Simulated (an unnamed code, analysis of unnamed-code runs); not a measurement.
# La_Sr under the (001) surface of Sr2SnO4: energy against depth, part 2 of 2

How does the energy of La_Sr change with depth under the (001) face of Sr2SnO4? Model: a cell of 56 host atoms with 1 Sr taken out and 1 La put in, a symmetric slab with vacuum.

unnamed code; plane-wave PAW DFT, PBE; a slab with vacuum, neutral defects.

So far. Step 2 (The clean slab): On a dense mesh the slab's energy differs by under 1 meV an atom, so the sampling is kept; the layers are compared at one sampling, where most of this error should cancel, which was not tested. Step 3 (Does the supercell reconstruct?): Atoms end at most 0.50 Å from the small cell's positions: the larger cell lets the slab distort, and the defects are built on the new structure.

**4. The defect, layer by layer**

Level of this step: plane-wave PAW DFT, PBE, periodic cell with vacuum; relaxation of a neutral defect in a slab (unnamed code).

Each layer's defect is relaxed from random displacements. Layer 1 is shown in full.

The input, layer1_M1.relax/input.yaml:

```yaml
crystal:
  lattice:
    - [8.128364, 0.0, 0.0]
    - [0.0, 8.128364, 0.0]
    - [0.0, 0.0, 23.0]
  atoms:
    - { symbol: Sr, position: [0.22194998, 0.24015187, 0.72357806] }
    - { symbol: Sr, position: [0.49003713, 0.47226644, 0.27658833] }
    - { symbol: Sr, position: [0.51047896, 0.51900063, 0.44447458] }
    - { symbol: Sr, position: [0.26876802, 0.26066504, 0.55569296] }
    - { symbol: Sn, position: [0.49953709, 0.49876352, 0.64084905] }
    - { symbol: Sn, position: [0.2486096, 0.24979293, 0.35931423] }
    - { symbol: O, position: [0.28610982, 0.23358721, 0.27015477] }
    - { symbol: O, position: [0.48334979, 0.53624995, 0.73001209] }
    - { symbol: O, position: [0.44768198, 0.24978578, 0.65114959] }
    - { symbol: O, position: [0.24928786, 0.55005903, 0.63010008] }
    - { symbol: O, position: [0.51689931, 0.46927436, 0.55014422] }
    - { symbol: O, position: [0.21912996, 0.26715116, 0.4500219] }
    - { symbol: O, position: [0.19768005, 0.49987116, 0.34903521] }
    - { symbol: O, position: [0.49930635, 0.3001499, 0.3700613] }
    - { symbol: Sr, position: [0.24005403, 0.72213249, 0.72357873] }
    - { symbol: Sr, position: [0.47200738, 0.99028145, 0.27658461] }
    - { symbol: Sr, position: [0.51878478, 1.01069498, 0.44446943] }
    - { symbol: Sr, position: [0.26043539, 0.76895365, 0.55569182] }
    - { symbol: Sn, position: [0.49857213, 0.99970771, 0.64084891] }
    - { symbol: Sn, position: [0.24954755, 0.74884938, 0.35931737] }
    - { symbol: O, position: [0.23334047, 0.78635354, 0.27015729] }
    - { symbol: O, position: [0.5360784, 0.98346102, 0.73001244] }
    - { symbol: O, position: [0.54987502, 0.74946131, 0.63010453] }
    - { symbol: O, position: [0.24958946, 0.94786722, 0.65114333] }
    - { symbol: O, position: [0.4690882, 1.01707604, 0.55014649] }
    - { symbol: O, position: [0.26690314, 0.7193743, 0.45002613] }
    - { symbol: O, position: [0.29991793, 0.99954571, 0.37006461] }
    - { symbol: O, position: [0.49962433, 0.6979228, 0.34904151] }
    - { symbol: Sr, position: [0.73995574, 0.22216675, 0.72357287] }
    - { symbol: Sr, position: [0.97202122, 0.49026498, 0.27658226] }
    - { symbol: Sr, position: [1.01876729, 0.51070776, 0.44447093] }
    - { symbol: Sr, position: [0.76047676, 0.26894069, 0.5556931] }
    - { symbol: Sn, position: [0.99858465, 0.4997165, 0.64084664] }
    - { symbol: Sn, position: [0.74955282, 0.24884711, 0.35931154] }
    - { symbol: O, position: [0.73333508, 0.28635019, 0.27015262] }
    - { symbol: O, position: [1.0360983, 0.48349987, 0.73000693] }
    - { symbol: O, position: [1.04988569, 0.2494688, 0.63010323] }
    - { symbol: O, position: [0.74961542, 0.44784397, 0.65112986] }
    - { symbol: O, position: [0.96911012, 0.51709316, 0.55014351] }
    - { symbol: O, position: [0.76691547, 0.21937448, 0.45002056] }
    - { symbol: O, position: [0.79991195, 0.49953976, 0.37005762] }
    - { symbol: O, position: [0.99962881, 0.19792715, 0.34903198] }
    - { symbol: La, position: [0.72202019, 0.74018843, 0.72357713] }
    - { symbol: Sr, position: [0.99002054, 0.97224203, 0.27658578] }
    - { symbol: Sr, position: [1.01047976, 1.0190188, 0.44447088] }
    - { symbol: Sr, position: [0.76874945, 0.76067042, 0.55569217] }
    - { symbol: Sn, position: [0.99951574, 0.99877364, 0.6408513] }
    - { symbol: Sn, position: [0.74860725, 0.74978503, 0.35931346] }
    - { symbol: O, position: [0.78610087, 0.73355844, 0.27015257] }
    - { symbol: O, position: [0.98326467, 1.03627186, 0.73001204] }
    - { symbol: O, position: [0.94765906, 0.74978893, 0.65113003] }
    - { symbol: O, position: [0.74926397, 1.05006104, 0.63009675] }
    - { symbol: O, position: [1.01688339, 0.96931181, 0.55014446] }
    - { symbol: O, position: [0.71913424, 0.7671417, 0.45002127] }
    - { symbol: O, position: [0.69768766, 0.99986385, 0.34903155] }
    - { symbol: O, position: [0.99930048, 0.80015668, 0.37006325] }
basis:
  ecutwfc: 420
  xc_grid: 2
hamiltonian:
  xc: pbe
kpoints:
  mp_grid: { grid: [2, 2, 1] }
magnetization:
  spin_polarized: true
  initial_magnetization: 1
  spin_locking: { lock_magnetization: hard }
scf:
  occupations: { method: fermi_dirac, width: 0.01 }
  max_iter: 80
output:
  forces: true
relax:
  f_tol: 0.03
  max_steps: 90
  random_displacement: { amplitude: 0.05, seed: 249 }
```

On the command line:

```
$ dft run input.yaml --threads 4 --pin off --max-ram 18841MiB --backend cpu --events-out ev --progress --plain --runs-dir out
```

Numbers of over 12 decimals in the logs are rounded to 6 here.

The program printed:

```text
[...]
Warning: where an SCF of this run starts from atoms to list the orders of its open shells, La (site 42, from 0) starts with 0.13 μB on its 4f shell, in the place of the 0.02 μB that the deck gives it: an open f shell starts with all that it can hold by Hund's [...]
[...]
Crystal: 56 atoms, lattice volume = 1519.617 Å³
Basis set: ecut = 420 eV, 29653 PW (Γ), exchange–correlation on 120×120×320 points (8 copies of the dense FFT grid, shifted against one another)
Bands: 289, of which v1, the nominal top of the filled ones, is band 233 counted from 1 (232 counted from 0)
Symmetry: 1 space group operations
k-points: 4
[...]
Starting moments: Σ|m| = 1 μB on 56 of 56 sites
[...]
SCF iter   1: F=—  HF=-125703.696777 eV  |F-HF|=—  |Δ(HF+E_count)|=         —  Δρ=4.03e-2 (↑4.01e-2 ↓4.03e-2)  dr2=1.22e2  dr2_m=2.35e-2  M=1.000 μB ∫|m|=1.026 μB  β_m=0.30  ethr=3.10e-3  ⟨swp⟩=9.8  Hψ=12668  notcnv=0  defer=207
[...]
spin=Collinear: Resta preconditioning applied to the charge; magnetization (m = ρ↑ − ρ↓) channel mixes plain (no charge-response kernel on spin).
SCF iter   2: F=—  HF=-125773.617316 eV  |F-HF|=—  |Δ(HF+E_count)|=    6.99e1  Δρ=1.97e-2 (↑1.92e-2 ↓1.97e-2)  dr2=3.43e1  dr2_m=1.17e-2  M=1.000 μB ∫|m|=1.035 μB  β_m=0.45  ethr=3.10e-3  ⟨swp⟩=3.0  Hψ=4357  notcnv=0  defer=395
[...]
SCF iter  12: F=-125812.336785 eV  HF=-125812.336785 eV  |F-HF|=4.94e-7  |Δ(HF+E_count)|=   7.16e-6  Δρ=5.40e-6 (↑5.40e-6 ↓3.56e-6)  dr2=1.90e-6  dr2_m=5.55e-8  M=1.000 μB ∫|m|=1.052 μB  ethr=3.54e-9  ⟨swp⟩=1.8  Hψ=6664  notcnv=0
SCF 1 converged in 12 iterations: F = -125812.336785 eV  dr2 = 1.90e-6
[...]
relax step   1: F+E_penalty+E_count = -125812.33678477 eV  Δ(F+E_penalty+E_count) = +0.000e0 eV  max|allowed force component| = 2.061e0 eV/Å  Δτ_max = 0.0000 Å  (12 SCF iters, dr2 threshold 2.25e-5 eV, accepted)
[...]
relax step   2: F+E_penalty+E_count = -125813.10493298 eV  Δ(F+E_penalty+E_count) = -7.681e-1 eV  max|allowed force component| = 8.965e-1 eV/Å  Δτ_max = 0.1948 Å  (10 SCF iters, dr2 threshold 1.00e-4 eV, accepted)
[...]
relax step   4: F+E_penalty+E_count = -125813.44160096 eV  Δ(F+E_penalty+E_count) = -7.636e-2 eV  max|allowed force component| = 1.572e-1 eV/Å  Δτ_max = 0.1224 Å  (8 SCF iters, dr2 threshold 3.35e-5 eV, accepted)
[...]
relax step   6: F+E_penalty+E_count = -125813.45426955 eV  Δ(F+E_penalty+E_count) = -2.912e-3 eV  max|allowed force component| = 3.069e-2 eV/Å  Δτ_max = 0.0205 Å  (9 SCF iters, accepted)
[...]
relax step   7: F+E_penalty+E_count = -125813.45458118 eV  Δ(F+E_penalty+E_count) = -3.116e-4 eV  max|allowed force component| = 1.198e-2 eV/Å  Δτ_max = 0.0068 Å  (8 SCF iters, accepted)
SCF converged after 8 iterations
Stability checked in part: among states of this total moment the steps that led to this state did not find it unstable. No probe was made; neither looks for a lower state of another moment (fixed_total_moment; see scf.lower_state_search)
Magnetization: 1.0000 μB (233.0000 up, 232.0000 down)
Absolute magnetization: 1.0275 μB (∫|ρ↑−ρ↓|, with the PAW one-centre terms)
[...]
Per-site moments (μB) at R_I (Å): [(0.00305119, 1.018471), (0.000940251, 1.025708), (0.000727174, 1.011254), [... 53 left out ...]
Free energy (F): -125813.454581 eV
[...]
Internal energy: -125813.454556 eV  (E = F + TS)
E sigma→0 (E₀):  -125813.454569 eV
Entropy (-TS):   -0.000025 eV (-0.000 meV/atom)
Fermi energy:    5.457801 (↑ 5.826636, ↓ 3.912790) eV
[...]
--- Forces (eV/Å), atoms counted from 1 ---
  atom   1  Sr    -0.00037652     0.00230069    -0.00176081
  atom   2  Sr    -0.00075858     0.00084746     0.00095326
  [... 2 atoms left out ...]
  atom   5  Sn     0.00258319     0.00126228    -0.00782734
  [... 2 atoms left out ...]
  atom   8  O      0.00372861    -0.00029240    -0.00005504
  [... 13 atoms left out ...]
  atom  22  O     -0.00271043     0.00733305    -0.00191650
  atom  23  O      0.00144414    -0.00190283     0.00314824
  [... 12 atoms left out ...]
  atom  36  O     -0.00005958     0.00391209     0.00006967
  [... 1 atom left out ...]
  atom  38  O      0.00005192    -0.00052603     0.00487827
  [... 4 atoms left out ...]
  atom  43  La    -0.00075711    -0.00803896    -0.00502865
  [... 6 atoms left out ...]
  atom  50  O      0.00117153    -0.00240547    -0.00400072
  atom  51  O     -0.00222859    -0.00031626     0.00789546
  atom  52  O      0.00364751     0.00418949     0.00331133
  [... 4 atoms left out ...]
  max |Σ_I F_I| component: 2.34e-5 eV/Å
--- Relaxed structure (7 steps of the walk, 7 accepted, 0 SCFs on fresh bases) ---
  F+E_penalty+E_count = -125813.45458118 eV   max|allowed force component| = 1.198e-2 eV/Å
  atoms:
    - { symbol: Sr, position: [0.209884, 0.236708, 0.727435] }
    - { symbol: Sr, position: [0.489768, 0.471511, 0.274823] }
    [... 2 atoms left out ...]
    - { symbol: Sn, position: [0.497757, 0.497182, 0.640164] }
    [... 2 atoms left out ...]
    - { symbol: O, position: [0.494335, 0.557913, 0.729627] }
    [... 13 atoms left out ...]
    - { symbol: O, position: [0.550767, 0.964242, 0.729208] }
    - { symbol: O, position: [0.557977, 0.750078, 0.629453] }
    [... 12 atoms left out ...]
    - { symbol: O, position: [1.035610, 0.485382, 0.730085] }
    [... 1 atom left out ...]
    - { symbol: O, position: [0.749063, 0.452649, 0.653885] }
    [... 4 atoms left out ...]
    - { symbol: La, position: [0.718833, 0.737196, 0.723353] }
    [... 6 atoms left out ...]
    - { symbol: O, position: [0.977257, 1.031410, 0.729988] }
    - { symbol: O, position: [0.939659, 0.750165, 0.652531] }
    - { symbol: O, position: [0.748186, 1.054247, 0.629409] }
    [... 4 atoms left out ...]
```

Run time: 11 min. Hardware: 4 threads of Arm Neoverse V2, shared host; peak memory 8 GiB; 43 min of CPU time.

Relaxation path:

| step | energy less that of the first step (eV) | largest force component (eV/Å) |
| --- | --- | --- |
| 1 | 0.0000 | 2.0610 |
| 2 | -0.7681 | 0.8965 |
| 3 | -1.0285 | 0.4205 |
| 4 | -1.1048 | 0.1572 |
| 5 | -1.1146 | 0.0474 |
| 6 | -1.1175 | 0.0307 |
| 7 | -1.1178 | 0.0120 |

The atoms that moved most (Å, from the sites as typed, ahead of the random displacement, the mean shift of all atoms taken out):

| atom | dx | dy | dz | length |
| --- | --- | --- | --- | --- |
| O8 | 0.092 | 0.177 | -0.008 | 0.200 |
| O22 | 0.122 | -0.155 | -0.018 | 0.198 |
| O9 | 0.007 | 0.002 | 0.176 | 0.176 |
| Sr1 | -0.096 | -0.027 | 0.089 | 0.134 |
| Sr15 | -0.033 | 0.011 | 0.067 | 0.076 |
| O38 | -0.002 | 0.040 | 0.064 | 0.075 |
| Sr29 | -0.018 | 0.003 | 0.073 | 0.075 |
| O51 | -0.063 | 0.004 | 0.033 | 0.071 |

Neighbours of La43 at the end:

| atom | distance (Å) |
| --- | --- |
| O22 | 2.300 |
| O8 | 2.340 |
| O51 | 2.426 |
| O23 | 2.527 |
| O38 | 2.822 |
| O50 | 3.187 |
| Sn5 | 3.271 |
| O36 | 3.293 |

All relaxations:

| layer | depth (Å) | moment (μB) | outcome | structures computed | largest displacement from the input (Å) | time |
| --- | --- | --- | --- | --- | --- | --- |
| 1 | 0.15 | 1 | converged | 7 | 0.20 | 11 min |
| 2 | 4.01 | 1 | converged | 6 | 0.18 | 12 min |

The relaxation ends 20 meV an atom lower than the displaced start, with a largest force component of 0.012 eV/Å.

**5. Energies and states**

Single points on the relaxed structures give the energies, all at one sampling, and show where the defect's states lie.

The input, layer2_M1.point.pbe/input.yaml:

```yaml
crystal:
  lattice:
    - [8.128364, 0.0, 0.0]
    - [0.0, 8.128364, 0.0]
    - [0.0, 0.0, 23.0]
  atoms:
    - { symbol: Sr, position: [0.22221973, 0.2413975, 0.72907575] }
    - { symbol: Sr, position: [0.49018746, 0.4733884, 0.27583877] }
[... 20 atom lines left out ...]
    - { symbol: O, position: [0.55365702, 0.74858155, 0.62747698] }
[... 15 atom lines left out ...]
    - { symbol: O, position: [0.95330963, 0.53332184, 0.5502572] }
[... 6 atom lines left out ...]
    - { symbol: La, position: [0.76996332, 0.76311333, 0.55605415] }
[... 4 atom lines left out ...]
    - { symbol: O, position: [0.93928419, 0.75004472, 0.65148348] }
[... 1 atom line left out ...]
    - { symbol: O, position: [1.0041403, 0.95345868, 0.54947338] }
    - { symbol: O, position: [0.7220757, 0.76810825, 0.45377321] }
[... 1 atom line left out ...]
    - { symbol: O, position: [0.99960287, 0.80061045, 0.37097762] }
basis:
  ecutwfc: 420
  xc_grid: 2
hamiltonian:
  xc: pbe
kpoints:
  mp_grid: { grid: [2, 2, 1] }
magnetization:
  spin_polarized: true
  initial_magnetization: 1
  spin_locking: { lock_magnetization: hard }
scf:
  occupations: { method: fermi_dirac, width: 0.01 }
  max_iter: 100
output:
  forces: true
  eigenvalues: true
  eigenstates: { localisation: true }
  populations: true
checkpoint:
  write: "../layer2_M1.point.pbe.run"
  compress: false
  write_wavefunctions: false
  write_every: 100000
```

The program printed:

```text
[...]
La: projections on atomic orbitals take those of the free atom [Kr 4d10] 4f0 5s2 5p6 5d1 6s2, of charge +0.00 (hamiltonian.pseudopotentials.projection_atoms); the dataset's partial waves leave at most 1.9e-5 of an orbital's norm unspanned inside its sphere
[...]
Crystal: 56 atoms, lattice volume = 1519.617 Å³
Basis set: ecut = 420 eV, 29653 PW (Γ), exchange–correlation on 120×120×320 points (8 copies of the dense FFT grid, shifted against one another)
Bands: 289, of which v1, the nominal top of the filled ones, is band 233 counted from 1 (232 counted from 0)
Symmetry: 1 space group operations
[...]
k-points: 4
[...]
Starting moments: Σ|m| = 1 μB on 56 of 56 sites
[...]
SCF iter   1: F=—  HF=-125706.762887 eV  |F-HF|=—  |Δ(HF+E_count)|=         —  Δρ=4.02e-2 (↑4.00e-2 ↓4.02e-2)  dr2=1.23e2  dr2_m=2.19e-2  M=1.000 μB ∫|m|=1.026 μB  β_m=0.30  ethr=3.10e-3  ⟨swp⟩=9.4  Hψ=12400  notcnv=0  defer=191
[...]
spin=Collinear: LDOS preconditioning applied to the charge; magnetization (m = ρ↑ − ρ↓) channel mixes plain (no charge-response kernel on spin).
SCF iter   2: F=—  HF=-125766.975993 eV  |F-HF|=—  |Δ(HF+E_count)|=    6.02e1  Δρ=2.10e-2 (↑2.07e-2 ↓2.10e-2)  dr2=4.05e1  dr2_m=1.12e-2  M=1.000 μB ∫|m|=1.034 μB  β_m=0.47  ethr=3.10e-3  ⟨swp⟩=3.0  Hψ=4353  notcnv=0  defer=397
[...]
SCF iter  16: F=-125813.582090 eV  HF=-125813.582089 eV  |F-HF|=6.98e-9  |Δ(HF+E_count)|=   1.27e-7  Δρ=5.57e-7 (↑5.57e-7 ↓4.77e-7)  dr2=2.18e-8  dr2_m=2.82e-10  M=1.000 μB ∫|m|=1.048 μB  ethr=2.15e-11  ⟨swp⟩=20.9  Hψ=17634  notcnv=0
SCF 1 converged in 16 iterations: F = -125813.582090 eV  dr2 = 2.18e-8
[...]
SCF converged after 16 iterations
[...]
Magnetization: 1.0000 μB (233.0000 up, 232.0000 down)
Absolute magnetization: 1.0266 μB (∫|ρ↑−ρ↓|, with the PAW one-centre terms)
[...]
Per-site moments (μB) at R_I (Å): [(0.00631186, 1.014810), (0.00101094, 1.027244), (0.000728043, 1.011060), [... 53 left out ...]
Free energy (F): -125813.582090 eV
[...]
Internal energy: -125813.582047 eV  (E = F + TS)
E sigma→0 (E₀):  -125813.582068 eV
Entropy (-TS):   -0.000042 eV (-0.001 meV/atom)
Fermi energy:    5.568132 (↑ 5.983601, ↓ 3.866086) eV
[...]
--- Forces (eV/Å), atoms counted from 1 ---
  atom   1  Sr     0.00075509     0.00246624     0.00210237
  atom   2  Sr    -0.00130196    -0.00312365    -0.01097052
  [... 8 atoms left out ...]
  atom  11  O      0.00098979    -0.00063796    -0.00515070
  [... 11 atoms left out ...]
  atom  23  O      0.01254224    -0.00001562    -0.00266696
  [... 1 atom left out ...]
  atom  25  O      0.00071001    -0.00079775    -0.00540432
  [... 13 atoms left out ...]
  atom  39  O      0.00313027    -0.01312159    -0.00739404
  [... 6 atoms left out ...]
  atom  46  La    -0.01414720     0.00291556     0.01692934
  atom  47  Sn     0.00903607     0.00374363     0.01165455
  [... 3 atoms left out ...]
  atom  51  O     -0.00823860     0.00237821    -0.00453142
  atom  52  O     -0.00072192    -0.00481706    -0.00567831
  atom  53  O     -0.00044709     0.00673205    -0.00911574
  atom  54  O     -0.00004336     0.00116929     0.01377892
  [... 2 atoms left out ...]
  max |Σ_I F_I| component: 1.18e-5 eV/Å
--- Band table (eV; the first three rows and the last of 8) ---
[...]
[... further k-points left out ...]
--- Löwdin populations: 56 sites ---
  site symbol       q [e]    m [muB]
     0     Sr      8.3613     0.1418
     1     Sr      8.2568     0.0248
  [... 8 atoms left out ...]
    10      O      7.0943     0.0106
  [... 11 atoms left out ...]
    22      O      6.8410     0.0119
  [... 1 atom left out ...]
    24      O      7.1039     0.0111
  [... 13 atoms left out ...]
    38      O      6.9403     0.0086
  [... 6 atoms left out ...]
    45     La     10.1852     0.0090
    46     Sn     12.5121     0.0125
  [... 3 atoms left out ...]
    50      O      6.9021     0.0103
    51      O      6.9459     0.0109
    52      O      6.9703     0.0096
    53      O      6.9163     0.0066
  [... 2 atoms left out ...]
  spilling = 0.011628 (of n_electrons = 465.000000)
```

It took 3.2 min on 4 threads; peak memory 8.1 GiB.

States next to the filling edge at the first k-point, on the run's own zero (eigenstates.tsv). The participation number counts the atoms that a state is spread over, of 56; bands count from 0.

| spin | band | energy (eV) | occupation | participation | largest share on | share |
| --- | --- | --- | --- | --- | --- | --- |
| down | 226 | 2.408 | 1.00 | 12.3 | O22 | 0.17 |
| down | 227 | 2.454 | 1.00 | 7.5 | O49 | 0.22 |
| down | 228 | 2.469 | 1.00 | 11.1 | O49 | 0.21 |
| down | 229 | 2.473 | 1.00 | 9.8 | O35 | 0.20 |
| down | 230 | 2.519 | 1.00 | 7.5 | O36 | 0.23 |
| down | 231 | 2.579 | 1.00 | 7.6 | O7 | 0.21 |
| down | 232 | 5.153 | 0.00 | 45.2 | O8 | 0.04 |
| down | 233 | 5.417 | 0.00 | 38.3 | O35 | 0.04 |
| down | 234 | 6.282 | 0.00 | 24.6 | Sr1 | 0.07 |
| down | 235 | 6.507 | 0.00 | 28.4 | O35 | 0.06 |
| down | 236 | 7.118 | 0.00 | 2.1 | La46 | 0.68 |
| up | 228 | 2.463 | 1.00 | 11.2 | O49 | 0.21 |
| up | 229 | 2.467 | 1.00 | 9.8 | O35 | 0.20 |
| up | 230 | 2.505 | 1.00 | 7.4 | O36 | 0.23 |
| up | 231 | 2.573 | 1.00 | 7.4 | O7 | 0.21 |
| up | 232 | 5.089 | 1.00 | 37.7 | Sr1 | 0.05 |
| up | 233 | 5.359 | 1.00 | 33.9 | O35 | 0.05 |
| up | 234 | 6.085 | 0.00 | 21.5 | Sr1 | 0.11 |
| up | 235 | 6.433 | 0.00 | 24.0 | O21 | 0.07 |
| up | 236 | 7.113 | 0.00 | 2.2 | La46 | 0.68 |
| up | 237 | 7.235 | 0.00 | 3.9 | La46 | 0.50 |
| up | 238 | 7.304 | 0.00 | 2.2 | La46 | 0.67 |

Löwdin populations of the atoms near the centre, and their excess over far atoms of the same element, which can also hold differences between inequivalent host sites (the log counts sites from 0):

| atom | distance from the centre (Å) | electrons | excess |
| --- | --- | --- | --- |
| La46 | 0.02 | 10.185 | - |
| O54 | 2.38 | 6.916 | -0.148 |
| O39 | 2.38 | 6.940 | -0.124 |
| O23 | 2.41 | 6.841 | -0.224 |
| O53 | 2.48 | 6.970 | -0.094 |
| O51 | 2.60 | 6.902 | -0.163 |
| O52 | 2.85 | 6.946 | -0.119 |
| O11 | 3.09 | 7.094 | 0.030 |

The atoms' spheres hold 0.25 of the 1 μB, none over 0.01 μB.

Against the clean slab and Sr (fcc) and La (dhcp):

| layer | depth (Å) | total moment (μB) | formation energy (eV) | against the deepest layer (eV) |
| --- | --- | --- | --- | --- |
| 1 | 0.15 | 1 | -0.16 | 0.13 |
| 2 | 4.01 | 1 | -0.29 | 0.00 |

**6. Outcome**

```json
{"highest less deepest of the layers obtained (PBE)": "0.13 eV", "layer of the lowest energy (PBE)": "2"}
```

What this shows: Under PBE La_Sr is 0.13 eV higher in layer 1 than in layer 2, 4.0 Å down, so of the sites run the one at the surface is the less favoured. In layer 1 and 2 the held moment leaves filled levels above empty ones of the other spin, so that state is a constrained one and its energy an upper bound. The clean slab's gap at this sampling is 2.53 eV. Limits: neutral states alone; one site a layer, which need not be the same crystallographic site in every layer, at most four layers; one defect on one side of the slab, 8.1 Å from its images and with no dipole correction; the deepest layer of so thin a slab is not yet bulk, and the thickness was not varied; the in-plane lattice is the database's, not relaxed here; no adsorbates, no temperature.

[Logs are printed without paths, hosts, clocks, repeated set-up lines and the standing remarks that a program may print on its own settings, such as how far it seeks lower states.]

[Hosts, paths, dates, database ids (printed as entryN), source tags and the programs' standing remarks are cut or masked in the printed files.]

[Maps of the electrostatic potential energy from the unnamed code leave out the sawtooth potential of an applied field or a dipole correction, so their vacuum need not be flat.]
